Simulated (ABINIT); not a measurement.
Two runs on NbAgO3 (Pm-3m).

```xyz
5
Lattice="4.0240 0.0000 0.0000 0.0000 4.0240 0.0000 0.0000 0.0000 4.0240" Properties=species:S:1:pos:R:3 pbc="T T T"
Nb    0.0000    0.0000    0.0000
Ag    2.0120    2.0120    2.0120
O     2.0120    0.0000    0.0000
O     0.0000    2.0120    0.0000
O     0.0000    0.0000    2.0120
```

The cell and positions are those that the Materials Project relaxed with its own functionals (PBE, PBE+U or r2SCAN), kept fixed.

The first (ABINIT, G0W0 on LDA, norm-conserving files, 2×2×2 mesh, 68 bands, screening to 114.3 eV, Godby-Needs plasmon pole) moved the gap on the mesh from 1.31 eV to 2.42 eV.

**Question.** What gap does the second give (ABINIT, G0W0 on LDA, norm-conserving files, 2×2×2 mesh, 68 bands, screening to 114.3 eV, Engel-Farid plasmon pole)?

2.39 eV, that is −0.03 eV from the first. These two treatments agree here; that need not hold for other pole counts or grids.

In the G0W0 run levels were corrected at 3 k points alone, so a gap called «on the mesh» is the least over those, and an edge elsewhere would be missed.

The 2×2×2 mesh is coarse for this cell, which bears on the long-range parts of exchange and screening.

Wall times in the study that this comes from, which may hold more runs than are used here (ABINIT, LDA, NbAgO3, 5 atoms, cutoff 39 Ha), all on 1 thread of Arm Neoverse V2, shared host:

| run | k-mesh | bands | screening cutoff | frequencies | runs | wall time |
| --- | --- | --- | --- | --- | --- | --- |
| SCF | 6×6×6 | – | – | – | 1 | 2.1 min |
| states at fixed density | 2×2×2 | 142 | – | – | 1 | 84 s |
| screening | 2×2×2 | 68 | 4.2 Ha | plasmon pole | 1 | 21 s |
| G0W0 self-energy | 2×2×2 | 68 | 4.2 Ha | plasmon pole | 2 | 7.7 to 13 s each |

Each time is that of one step. Some steps read the files of earlier runs, which need not all be listed here.

[Paths, hosts, dates, memory and timing lines, banners, echoed tables and standing remarks are left out of the program output.]

[Logs are printed without paths, hosts, clocks, repeated set-up lines and the standing remarks that a program may print on its own settings, such as how far it seeks lower states.]

[Runs of the session that timed out or met a known fault of the program may be left out.]

[Hosts, paths, dates, database ids (printed as entryN), source tags and the programs' standing remarks are cut or masked in the printed files.]

[G0W0 gaps are taken among the corrected bands and points alone; a level outside them can change the order at an edge.]

[Where the unnamed code stands beside ABINIT at settings called matched, ABINIT's density can come from a denser mesh and the files from another edition; pairs whose starting gaps differed by over 0.03 eV were left out, so agreement reads better than it is.]
